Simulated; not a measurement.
# MnAu4: which magnetic order is lowest

Wanted: the moments of MnAu4 and the energy of each order that was tried.

Method: PBEsol; plane-wave spin-polarised DFT, collinear, default PAW files, self-consistent single point.

Report form: the programs' logs are mostly left out.

**1. Set-up**

It takes space group I4/m (No. 87, tetragonal). Conventional cell: a = 6.531 Å, b = 6.531 Å, c = 4.002 Å, α = 90.00°, β = 90.00°, γ = 90.00°. Mn has 12 Au at 2.86 to 2.93 Å nearest. Nearest to Au lie 9 Au at 2.85 to 2.98 Å and 3 Mn at 2.86 to 2.93 Å. Farther neighbours are not listed.

**2. Order 1, typed as ferro +**

The density is converged from the given moments; the state reached depends on that start.

All moments start parallel, the simplest order.

The input, input.yaml:

```yaml
crystal:
  lattice:
    - [-3.2652766479, 3.2652766479, 2.0010586799]
    - [3.2652766479, -3.2652766479, 2.0010586799]
    - [3.2652766479, 3.2652766479, -2.0010586799]
  atoms:
    - { symbol: Mn, position: [0.0, 0.0, 0.0], spin: 3.5 }
    - { symbol: Au, position: [0.60154496, 0.79538826, 0.39693323] }
    - { symbol: Au, position: [0.79538826, 0.39845504, 0.1938433] }
    - { symbol: Au, position: [0.20461174, 0.60154496, 0.8061567] }
    - { symbol: Au, position: [0.39845504, 0.20461174, 0.60306677] }
magnetization:
  spin_polarized: true
kpoints:
  mp_grid: { grid: [14, 14, 14] }
hamiltonian:
  xc: pbesol
scf:
  occupations: { method: fermi_dirac, width: 0.1 }
  lower_state_search: "off"
checkpoint:
  write: ground.run
  compress: false
  write_wavefunctions: false
  write_every: 100000
```

On the command line:

```
$ dft run input.yaml --threads 4 --pin off --max-ram 8192MiB --backend cpu --events-out ev --progress --plain --runs-dir out
```

Wall time 69 s (4 threads of Arm Neoverse V2, shared host); peak memory 2.1 GiB; 4.4 min of CPU time.

Site moment by atom:

```csv
atom,site moment (μB)
Mn1,4.00
Au2,0.03
Au3,0.03
Au4,0.03
Au5,0.03
```

The run ends ferromagnetic, with moments up to 4.00 μB.

**3. Order 2, typed as antiferro q=(1/2,1/2,1/2) +−**

Wavevectors q are in fractions of the reciprocal vectors of the first cell as typed.

Opposed moments come next; the k mesh has the same density, so that energies compare.

The cell is doubled to 10 atoms to hold this order.

input.yaml, the sections that differ from step 2:

```yaml
crystal:
  lattice:
    - [-6.5305532958, 6.5305532958, 4.0021173598]
    - [0.0, 0.0, 4.0021173598]
    - [0.0, 6.5305532958, 0.0]
  atoms:
    - { symbol: Mn, position: [0.0, 0.0, 0.0], spin: 3.5 }
    - { symbol: Mn, position: [0.5, 0.0, 0.0], spin: -3.5 }
    - { symbol: Au, position: [0.704611735, 0.79538826, 0.39693323] }
    - { symbol: Au, position: [0.204611735, 0.79538826, 0.39693323] }
    - { symbol: Au, position: [0.10154496, 0.39845504, 0.1938433] }
    - { symbol: Au, position: [0.60154496, 0.39845504, 0.1938433] }
    - { symbol: Au, position: [0.39845504, 0.60154496, 0.8061567] }
    - { symbol: Au, position: [0.89845504, 0.60154496, 0.8061567] }
    - { symbol: Au, position: [0.795388265, 0.20461174, 0.60306677] }
    - { symbol: Au, position: [0.295388265, 0.20461174, 0.60306677] }
kpoints:
  mp_grid: { grid: [7, 14, 14] }
# magnetization, hamiltonian, scf, checkpoint: as in step 2
```

Elapsed: 83 s, on 4 threads; peak memory 3.8 GiB; 5.4 min of CPU time.

Site moment by atom:

```csv
atom,site moment (μB)
Mn1,4.05
Mn2,-4.05
Au3,0.02
Au4,-0.02
Au5,0.02
Au6,-0.02
Au7,-0.02
Au8,0.02
Au9,-0.02
Au10,0.02
```

The run ends antiferromagnetic, with moments up to 4.05 μB, 18.2 meV an atom above the first run in free energy.

**4. Run 3 (antiferro q=(0,0,1/2) +−)**

A self-consistent run from these starting moments shows which magnetic state they lead to.

The cell is doubled to 10 atoms to hold this order.

This run holds the same structure in another cell (a 10.065 → 5.033 Å, b 4.002 → 5.033 Å, c 6.531 → 10.065 Å, α 90.0 → 99.1°, β 49.5 → 99.1°, γ 66.6 → 133.1°).

input.yaml, the sections that differ from step 3:

```yaml
crystal:
  lattice:
    - [-3.2652766479, 3.2652766479, 2.0010586799]
    - [3.2652766479, -3.2652766479, 2.0010586799]
    - [6.5305532958, 6.5305532958, -4.0021173598]
  atoms:
    - { symbol: Mn, position: [0.0, 0.0, 0.0], spin: 3.5 }
    - { symbol: Mn, position: [0.0, 0.0, 0.5], spin: -3.5 }
    - { symbol: Au, position: [0.60154496, 0.79538826, 0.198466615] }
    - { symbol: Au, position: [0.60154496, 0.79538826, 0.698466615] }
    - { symbol: Au, position: [0.79538826, 0.39845504, 0.09692165] }
    - { symbol: Au, position: [0.79538826, 0.39845504, 0.59692165] }
    - { symbol: Au, position: [0.20461174, 0.60154496, 0.40307835] }
    - { symbol: Au, position: [0.20461174, 0.60154496, 0.90307835] }
    - { symbol: Au, position: [0.39845504, 0.20461174, 0.301533385] }
    - { symbol: Au, position: [0.39845504, 0.20461174, 0.801533385] }
kpoints:
  mp_grid: { grid: [14, 14, 7] }
# magnetization, hamiltonian, scf, checkpoint: as in step 3
```

It took 2.3 min on 4 threads; peak memory 6.2 GiB; 9.2 min of CPU time.

Site moment by atom:

```csv
atom,site moment (μB)
Mn1,4.03
Mn2,-4.03
Au3,0.02
Au4,-0.02
Au5,0.04
Au6,-0.04
Au7,-0.04
Au8,0.04
Au9,-0.02
Au10,0.02
```

The run ends antiferromagnetic, with moments up to 4.03 μB, 15.4 meV an atom above the first run in free energy.

**5. Start 4: antiferro q=(0,1/2,0) +−**

This order needs a doubled cell of 10 atoms.

This run holds the same structure in another cell (b 5.033 → 10.065 Å, c 10.065 → 5.033 Å).

input.yaml, the sections that differ from step 4:

```yaml
crystal:
  lattice:
    - [-3.2652766479, 3.2652766479, 2.0010586799]
    - [6.5305532958, -6.5305532958, 4.0021173598]
    - [3.2652766479, 3.2652766479, -2.0010586799]
  atoms:
    - { symbol: Mn, position: [0.0, 0.0, 0.0], spin: 3.5 }
    - { symbol: Mn, position: [0.0, 0.5, 0.0], spin: -3.5 }
    - { symbol: Au, position: [0.60154496, 0.39769413, 0.39693323] }
    - { symbol: Au, position: [0.60154496, 0.89769413, 0.39693323] }
    - { symbol: Au, position: [0.79538826, 0.19922752, 0.1938433] }
    - { symbol: Au, position: [0.79538826, 0.69922752, 0.1938433] }
    - { symbol: Au, position: [0.20461174, 0.30077248, 0.8061567] }
    - { symbol: Au, position: [0.20461174, 0.80077248, 0.8061567] }
    - { symbol: Au, position: [0.39845504, 0.10230587, 0.60306677] }
    - { symbol: Au, position: [0.39845504, 0.60230587, 0.60306677] }
kpoints:
  mp_grid: { grid: [14, 7, 14] }
# magnetization, hamiltonian, scf, checkpoint: as in step 4
```

Run time: 2 s. Hardware: 4 threads; peak memory 0.32 GiB.

The input was rejected at the start.

**6. The states side by side**

Lowest of the starts tried; no proof of the ground state. Ranking, by row:

```csv
typed order,final state,order kept,energy over the lowest (meV an atom),energy (meV a magnetic atom),largest moment (μB),net moment (μB a cell),atoms
ferro +,ferromagnetic,yes,0,0,3.997,4.133,5
"antiferro q=(0,0,1/2) +-",antiferromagnetic,yes,15.45,77.24,4.035,0,10
"antiferro q=(1/2,1/2,1/2) +-",antiferromagnetic,yes,18.22,91.1,4.054,0,10
```

**7. Outcome**

```
lowest state found                : ferromagnetic (typed ferro +)
largest site moment in that state : 4.00 μB
net moment a cell in that state   : 4.13 μB
next state                        : antiferromagnetic, 77.2 meV a magnetic atom higher
```

**Reading.** Of the runs that finished, the ferromagnetic state from the start «ferro +» lies lowest, with moments up to 4.00 μB, 77 meV a magnetic atom below the next, an antiferromagnetic state. The moments on Mn change by no more than 2 % between the orders, so they keep their size. Not in the ranking, since the run did not finish: «antiferro q=(0,1/2,0) +−».

To bear in mind: Only free energies at a smearing of 0.1 eV are compared; with states at the Fermi level the differences shift at zero width. Only 3 distinct end states were reached, which is no proof of the ground state: further patterns and wavevectors are not in the ranking. The cell is a computed entry of a database, at its computed volume; whether it is the phase that this substance takes at low temperature was not checked, so the results belong to this structure alone. The program's own search for lower states was off in the run that this rests on.

[Logs and program files are shortened in this print: banners, set-up blocks, solver, clock and traceback lines can be left out without a mark of their own.]

[Logs are printed without paths, hosts, clocks, repeated set-up lines and the standing remarks that a program may print on its own settings, such as how far it seeks lower states.]

[Hosts, paths, dates, database ids (printed as entryN), source tags and the programs' standing remarks are cut or masked in the printed files.]

[Where a cell is said to come from a database of computed structures, the database is the Materials Project.]
